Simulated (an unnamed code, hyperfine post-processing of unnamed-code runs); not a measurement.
## Where the muon stops in RbMgF3

Wanted: stable muon positions in RbMgF3, their energies and their couplings to electrons and nuclei. The muon is a hydrogen atom in the runs.

Program: the unnamed code. Level of theory: DFT, PBE, plane-wave PAW, PAW set soft_2, spin-polarised where the cell is neutral, scalar-relativistic. Results are calculated unless marked as measured.

Most raw output is cut from this account.

## (1) The structure

The cell holds 21 atoms: 4 Rb, 4 Mg, 12 F and 1 H. Its edges and angles: a = 7.027 Å, b = 7.027 Å, c = 7.027 Å, α = 70.5°, β = 109.5°, γ = 70.5°. It derives from RbMgF3. Nearest the centre at fractional (-0.002, 0.237, 0.753): H21 at 0.00 Å, Rb4 at 1.95 Å, F13 at 1.98 Å, F17 at 2.00 Å, F19 at 2.06 Å, F14 at 2.08 Å, Rb1 at 2.11 Å, Mg5 at 2.81 Å. The cell carries charge +1.

## (2) Start at (-0.002, 0.237, 0.753), cell charge +1

The muon is put into a void, 1.95 Å from the nearest atom. The cell has one electron fewer, as for a bare positive muon.

input.yaml

```yaml
crystal:
  lattice:
    - [-4.056934, 4.056934, -4.056934]
    - [-4.056934, -4.056934, -4.056934]
    - [-4.056934, -4.056934, 4.056934]
  atoms:
    - { symbol: Rb, position: [0.0, 0.5, 0.5] }
    - { symbol: Rb, position: [0.5, 0.5, 0.0] }
    - { symbol: Rb, position: [0.5, 0.0, 0.5] }
    - { symbol: Rb, position: [0.0, 0.0, 0.0] }
    - { symbol: Mg, position: [0.0, 0.0, 0.5] }
    - { symbol: Mg, position: [0.5, 0.0, 0.0] }
    - { symbol: Mg, position: [0.5, 0.5, 0.5] }
    - { symbol: Mg, position: [0.0, 0.5, 0.0] }
    - { symbol: F, position: [0.0, 0.25, 0.25] }
    - { symbol: F, position: [0.5, 0.25, 0.75] }
    - { symbol: F, position: [0.5, 0.75, 0.25] }
    - { symbol: F, position: [0.0, 0.75, 0.75] }
    - { symbol: F, position: [0.75, 0.25, 0.5] }
    - { symbol: F, position: [0.25, 0.25, 0.0] }
    - { symbol: F, position: [0.25, 0.75, 0.5] }
    - { symbol: F, position: [0.75, 0.75, 0.0] }
    - { symbol: F, position: [0.25, 0.0, 0.75] }
    - { symbol: F, position: [0.75, 0.0, 0.25] }
    - { symbol: F, position: [0.75, 0.5, 0.75] }
    - { symbol: F, position: [0.25, 0.5, 0.25] }
    - { symbol: H, position: [-0.00246, 0.23687, 0.75327] }
total_charge: 1
kpoints:
  mp_grid: { grid: [2, 2, 2] }
scf:
  lower_state_search: "off"
  occupations: { method: fermi_dirac, width: 0.02 }
hamiltonian:
  xc: pbe
output:
  efg:
    contact_densities: true
    quadrupole_moments_barn: { Rb: 0.1335, Mg: 0.1994 }
  forces: true
# [... lines on directions and stored grids left out ...]
relax:
  f_tol: 0.03
  max_steps: 35
```

Launch:

```sh
$ dft run input.yaml --threads 2 --pin off --max-ram 5120MiB --backend cpu --events-out ev --progress --plain --runs-dir out
```

Run time: 74 s. Hardware: 2 threads of Arm Neoverse V2, shared host; peak memory 0.72 GiB; 2.4 min of CPU time.

The steps of the relaxation:

```tsv
step	energy less that of the first step (eV)	largest force component (eV/Å)
1	0.0000	1.7183
2	-0.9119	1.2471
3	-1.6568	1.5451
4	-2.3168	2.2413
5	-2.8052	1.3622
6	-3.2374	0.8324
7	-3.4003	0.5612
8	-3.3966	0.7861
9	-3.4502	0.1372
10	-3.4560	0.0356
11	-3.4562	0.0307
12	-3.4563	0.0013
```

Relaxation step 8 was tried and not accepted.

The atoms that moved most (Å):

```tsv
atom	dx	dy	dz	length
H21	0.679	0.698	-0.073	0.976
F17	0.084	-0.336	0.004	0.347
F13	-0.336	0.083	0.004	0.346
Rb4	-0.065	-0.066	0.166	0.190
Mg5	0.132	0.131	0.004	0.186
Rb1	-0.065	-0.066	-0.158	0.184
F18	0.001	-0.092	0.004	0.092
F15	-0.091	0.000	0.004	0.091
```

The relaxed structure:

```xyz
21
Lattice="-4.0569 4.0569 -4.0569 -4.0569 -4.0569 -4.0569 -4.0569 -4.0569 4.0569" Properties=species:S:1:pos:R:3 pbc="T T T"
Rb   -4.1224   -4.1234   -0.1583
Rb   -4.0881   -0.0321   -4.0533
Rb   -4.0881   -0.0321    0.0037
Rb   -0.0655   -0.0665    0.1656
Mg   -1.8963   -1.8974    2.0321
Mg   -2.0801    1.9555   -2.0248
Mg   -6.1574   -2.0811   -2.0248
Mg   -2.0457   -2.0467   -2.0248
F    -2.0610   -2.0619    0.0459
F    -6.0881   -2.0321    0.0036
F    -6.0881   -2.0321   -4.0533
F    -6.1179   -6.1188   -0.0386
F    -6.4212    0.0829   -2.0248
F    -2.0234   -0.0329   -2.0248
F    -6.1766   -4.0565   -2.0248
F    -6.0567   -0.0675   -6.0818
F    -3.9732   -2.3650    2.0321
F    -4.0555    1.9363   -2.0248
F    -8.1458   -2.0245   -2.0248
F    -4.1235   -2.0007   -2.0248
H    -3.3281   -3.3289    2.0321
```

Nearest to the muon at the end: F 1.16 Å, F 1.16 Å, Mg 2.02 Å, Rb 2.46 Å, Rb 2.46 Å, F 2.68 Å. The second moment of the nuclear dipoles gives a zero-field width Δ of 1.465 μs⁻¹; so close to fluorine the signal oscillates rather than decays.

With ¹⁹F at 1.16 Å and ¹⁹F at 1.16 Å as the nearest spin-1/2 nuclei, the zero-field signal is simulated from their dipoles alone.

Zero field, powder, muon with the nuclei of the cluster table alone, static positions. Table of muon polarisation, P(t) by time:

time (μs), muon polarisation, P(t) and a bar:
```
      0.0       1.00 ##############################
      0.5       0.58 ################
      1.0       0.13 ##
      1.5       0.43 ############
      2.0       0.67 ####################
      2.5       0.37 ##########
      3.0       0.22 #####
      3.5       0.41 ###########
      4.0       0.30 ########
      4.5       0.12 ##
      5.0       0.43 ############
      5.5       0.64 ##################
      6.0       0.22 #####
      6.5       0.06 
      7.0       0.62 ##################
      7.5       0.85 #########################
      8.0       0.34 #########
      8.5       0.15 ###
      9.0       0.56 ################
      9.5       0.64 ###################
     10.0       0.35 #########
     10.5       0.39 ###########
     11.0       0.51 ##############
     11.5       0.28 #######
     12.0       0.26 ######
     12.5       0.71 #####################
     13.0       0.71 #####################
     13.5       0.15 ###
     14.0       0.13 ##
     14.5       0.67 ####################
     15.0       0.64 ###################
```

The relaxation ends 165 meV an atom lower, with a largest force component of 0.0013 eV/Å.

## (3) Start at (-0.002, 0.237, 0.753), neutral cell

The muon is put into a void, 1.95 Å from the nearest atom. The cell keeps the electron, as for muonium.

Edit input.yaml of step 2 so:

```diff
@@ -26,4 +26,5 @@
     - { symbol: F, position: [0.25, 0.5, 0.25] }
-    - { symbol: H, position: [-0.00246, 0.23687, 0.75327] }
-total_charge: 1
+    - { symbol: H, position: [-0.00246, 0.23687, 0.75327], spin: 0.8 }
+magnetization:
+  spin_polarized: true
 kpoints:
```

Run time: 59 s. Hardware: 2 threads; peak memory 0.82 GiB; 1.9 min of CPU time.

Step by step:

```tsv
step	energy less that of the first step (eV)	largest force component (eV/Å)
1	0.0000	1.9134
2	-0.3414	0.2809
3	-0.3245	0.3546
4	-0.3829	0.0556
5	-0.3833	0.0017
```

Relaxation step 3 was tried and not accepted.

The atoms that moved most (Å):

```tsv
atom	dx	dy	dz	length
Rb4	0.001	0.001	0.205	0.205
Rb1	0.001	0.001	-0.197	0.197
H21	-0.043	-0.026	-0.073	0.088
F13	0.077	0.001	0.004	0.077
F17	0.002	0.075	0.004	0.075
F19	0.002	-0.071	0.004	0.071
F14	-0.069	0.001	0.004	0.070
Mg8	0.022	0.021	0.004	0.031
```

Final coordinates:

```xyz
21
Lattice="-4.0569 4.0569 -4.0569 -4.0569 -4.0569 -4.0569 -4.0569 -4.0569 4.0569" Properties=species:S:1:pos:R:3 pbc="T T T"
Rb   -4.0556   -4.0562   -0.1973
Rb   -4.0546    0.0014   -4.0533
Rb   -4.0546    0.0014    0.0036
Rb    0.0013    0.0008    0.2048
Mg   -2.0464   -2.0472    2.0321
Mg   -2.0064    2.0099   -2.0248
Mg   -6.1032   -2.0072   -2.0248
Mg   -2.0065   -2.0074   -2.0248
F    -2.0266   -2.0274    0.0037
F    -6.0834   -2.0271    0.0036
F    -6.0833   -2.0272   -4.0533
F    -6.0837   -6.0845    0.0035
F    -6.0088    0.0012   -2.0249
F    -2.0979    0.0012   -2.0249
F    -6.0964   -4.0556   -2.0248
F    -6.0705    0.0013   -6.0817
F    -4.0549   -1.9533    2.0320
F    -4.0547    2.0167   -2.0248
F    -8.1118   -2.0993   -2.0249
F    -4.0547   -2.0144   -2.0248
H    -4.0498   -4.0527    2.0324
```

Nearest to the muon at the end: F 2.10 Å, F 2.10 Å, F 2.10 Å, F 2.11 Å, Rb 2.23 Å, Rb 2.23 Å. The cell keeps 1.00 μB; muon coupling A_iso 4730 MHz.

## (4) Start at (0.125, 0.000, 0.375), cell charge +1

The muon is put 1.43 Å from its nearest atom, a rough guess at a bonding site. The cell has one electron fewer, as for a bare positive muon.

Edit input.yaml of step 3 so:

```diff
@@ -26,5 +26,4 @@
     - { symbol: F, position: [0.25, 0.5, 0.25] }
-    - { symbol: H, position: [-0.00246, 0.23687, 0.75327], spin: 0.8 }
-magnetization:
-  spin_polarized: true
+    - { symbol: H, position: [0.125, 0.0, 0.375] }
+total_charge: 1
 kpoints:
@@ -41,3 +40,2 @@
   forces: true
-# [... lines on directions and stored grids left out ...]
 relax:
```

Wall time 24 s (2 threads); peak memory 0.66 GiB.

Step by step:

```tsv
step	energy less that of the first step (eV)	largest force component (eV/Å)
1	0.0000	5.6480
2	-1.9230	2.8028
3	-2.9602	0.9279
4	-3.0114	0.4258
5	-3.1215	0.1329
6	-3.1276	0.0691
7	-3.1285	0.0127
```

The run keeps the 4 symmetry operations that it works with, so distortions that break them were not tested.

The atoms that moved most (Å):

```tsv
atom	dx	dy	dz	length
H21	0.000	0.239	-0.239	0.338
F9	0.000	0.289	0.130	0.317
F15	0.000	-0.130	-0.289	0.317
Mg5	0.000	-0.178	0.178	0.252
Rb3	-0.162	0.020	-0.020	0.164
Rb4	0.162	0.020	-0.020	0.164
F10	0.000	-0.074	-0.020	0.077
F16	0.000	0.020	0.074	0.077
```

Nearest to the muon at the end: F 1.16 Å, F 1.16 Å, Mg 2.02 Å, Rb 2.46 Å, Rb 2.46 Å, F 2.67 Å. The second moment of the nuclear dipoles gives a zero-field width Δ of 1.464 μs⁻¹; so close to fluorine the signal oscillates rather than decays.

## (5) Start at (0.154, 0.000, 0.346), neutral cell

The electron is added to the relaxed positive state, to see whether it binds there.

input.yaml

```yaml
crystal:
  lattice:
    - [-4.056934, 4.056934, -4.056934]
    - [-4.056934, -4.056934, -4.056934]
    - [-4.056934, -4.056934, 4.056934]
  atoms:
    - { symbol: Rb, position: [-0.0018325513, 0.5, 0.5018325513] }
    - { symbol: Rb, position: [0.4981674487, 0.5, 0.0018325513] }
    - { symbol: Rb, position: [0.5224134636, 0.0, 0.51749712] }
    - { symbol: Rb, position: [-0.01749712, 0.0, -0.0224134636] }
    - { symbol: Mg, position: [-0.0219479668, 0.0, 0.5219479668] }
    - { symbol: Mg, position: [0.4964527288, 0.0, 0.0035472712] }
    - { symbol: Mg, position: [0.500760528, 0.5025577118, 0.4966817602] }
    - { symbol: Mg, position: [0.0033182398, 0.4974422882, -0.000760528] }
    - { symbol: F, position: [0.0356519609, 0.198330992, 0.2660170471] }
    - { symbol: F, position: [0.4908673101, 0.2616549952, 0.7474776947] }
    - { symbol: F, position: [0.4938198297, 0.7544092075, 0.2517709627] }
    - { symbol: F, position: [0.0054542052, 0.7386926155, 0.7558531793] }
    - { symbol: F, position: [0.7441468207, 0.2613073845, 0.4945457948] }
    - { symbol: F, position: [0.2482290373, 0.2455907925, 0.0061801703] }
    - { symbol: F, position: [0.2339829529, 0.801669008, 0.4643480391] }
    - { symbol: F, position: [0.7525223053, 0.7383450048, 0.0091326899] }
    - { symbol: F, position: [0.2431425853, 0.0, 0.7464139694] }
    - { symbol: F, position: [0.7535860306, 0.0, 0.2568574147] }
    - { symbol: F, position: [0.7446404894, 0.5, 0.7553595106] }
    - { symbol: F, position: [0.2446404894, 0.5, 0.2553595106] }
    - { symbol: H, position: [0.1544812124, 0.0, 0.3455187876], spin: 0.8 }
magnetization:
  spin_polarized: true
kpoints:
  mp_grid: { grid: [2, 2, 2] }
scf:
  lower_state_search: "off"
  occupations: { method: fermi_dirac, width: 0.02 }
hamiltonian:
  xc: pbe
output:
  efg:
    contact_densities: true
    quadrupole_moments_barn: { Rb: 0.1335, Mg: 0.1994 }
  forces: true
# [... lines on directions and stored grids left out ...]
relax:
  f_tol: 0.03
  max_steps: 35
```

The job ended after 95 s (2 threads; peak memory 0.75 GiB; 3.1 min of CPU time).

The steps of the relaxation:

```tsv
step	energy less that of the first step (eV)	largest force component (eV/Å)
1	0.0000	0.9686
2	-0.0973	1.0199
3	-0.6948	2.4315
4	-1.8354	1.9420
5	-2.3900	0.2680
6	-2.5889	0.1747
7	-2.6275	0.1331
8	-2.6685	0.0803
9	-2.6870	0.0246
10	-2.6870	0.0246
11	-2.6881	0.0920
12	-2.6896	0.0186
13	-2.6896	0.0186
```

The run keeps the 4 symmetry operations that it works with, so distortions that break them were not tested.

The atoms that moved most (Å):

```tsv
atom	dx	dy	dz	length
H21	0.000	0.728	-0.728	1.029
F9	0.000	-0.411	-0.082	0.419
F15	0.000	0.082	0.411	0.419
Mg5	0.000	0.150	-0.150	0.212
Rb3	-0.039	-0.068	0.068	0.104
Rb4	0.039	-0.068	0.068	0.104
Mg8	0.000	-0.054	0.074	0.092
Mg7	0.000	-0.074	0.054	0.092
```

The relaxed structure:

```cif
data_structure
_symmetry_space_group_name_H-M 'P 1'
_symmetry_Int_Tables_number 1
_cell_length_a 7.0268
_cell_length_b 7.0268
_cell_length_c 7.0268
_cell_angle_alpha 70.529
_cell_angle_beta 109.471
_cell_angle_gamma 70.529
_cell_volume 267.09
loop_
_atom_site_label
_atom_site_type_symbol
_atom_site_fract_x
_atom_site_fract_y
_atom_site_fract_z
_atom_site_occupancy
Rb1 Rb 0.99399 0.50000 0.50601 1
Rb2 Rb 0.49399 0.50000 0.00601 1
Rb3 Rb 0.51884 0.00000 0.53072 1
Rb4 Rb 0.96928 0.00000 0.98116 1
Mg5 Mg 0.99652 0.00000 0.50348 1
Mg6 Mg 0.49142 0.00000 0.00858 1
Mg7 Mg 0.49159 0.50505 0.50336 1
Mg8 Mg 0.99664 0.49495 0.00841 1
F9 F 0.98500 0.25905 0.25594 1
F10 F 0.49251 0.25152 0.75596 1
F11 F 0.50318 0.74085 0.25597 1
F12 F 0.99559 0.74844 0.75597 1
F13 F 0.74403 0.25156 0.50441 1
F14 F 0.24403 0.25915 0.99682 1
F15 F 0.24406 0.74095 0.51500 1
F16 F 0.74404 0.74848 0.00749 1
F17 F 0.24409 0.00000 0.75595 1
F18 F 0.74405 0.00000 0.25591 1
F19 F 0.74400 0.50000 0.75600 1
F20 F 0.24400 0.50000 0.25600 1
H21 H 0.24416 0.00000 0.25584 1
```

Nearest to the muon at the end: F 2.10 Å, F 2.10 Å, F 2.10 Å, F 2.10 Å, Rb 2.23 Å, Rb 2.23 Å. The cell keeps 1.00 μB; muon coupling A_iso 4729 MHz.

## (6) The sites together

```tsv
start	cell charge	energy above the lowest of this charge (eV)	nearest atoms (Å)	A_iso (MHz)	Δ (μs⁻¹)
1	+1	0.00	F 1.16, F 1.16	-	1.465
1	0	0.00	F 2.10, F 2.10	4730	-
2	+1	0.00	F 1.16, F 1.16	-	1.464
2	0	0.00	F 2.10, F 2.10	4729	-
```

## (7) Summary of results

```json
{"lowest site found, positive muon": "F 1.16, F 1.16 Å; Δ 1.465 μs⁻¹", "lowest site found, muonium": "F 2.10, F 2.10 Å; A_iso 4730 MHz"}
```

What this shows: The positive muon sits between two fluorines, the F–μ–F state. The lowest neutral state keeps 106 % of free muonium's measured coupling (4463 MHz, which PBE overshoots by a few per cent), a compact atom in a cage. In zero field the polarisation of the positive muon would oscillate slowly, by dipolar coupling to the two nearest spins. Free of nuclear spins, muonium would precess near 14 MHz per mT in a weak transverse field; couplings to neighbouring nuclei split and damp that line. Two starts end with the same nearest neighbours, probably on sites alike in the crystal; the cell's shape and the force tolerance can still part their energies a little. Only a few starting points were tried, so a lower site may exist. The muon is held at rest: its zero-point motion, several tenths of an eV, can reorder sites and changes contact couplings. A charged cell sits in a uniform background, and the muon's images lie only 7.0 Å apart, which can shift site energies by tenths of an eV. Semilocal functionals tend to spread the electron of a neutral centre too far.

[Logs are printed without paths, hosts, clocks, repeated set-up lines and the standing remarks that a program may print on its own settings, such as how far it seeks lower states.]

[Hosts, paths, dates, database ids (printed as entryN), source tags and the programs' standing remarks are cut or masked in the printed files.]
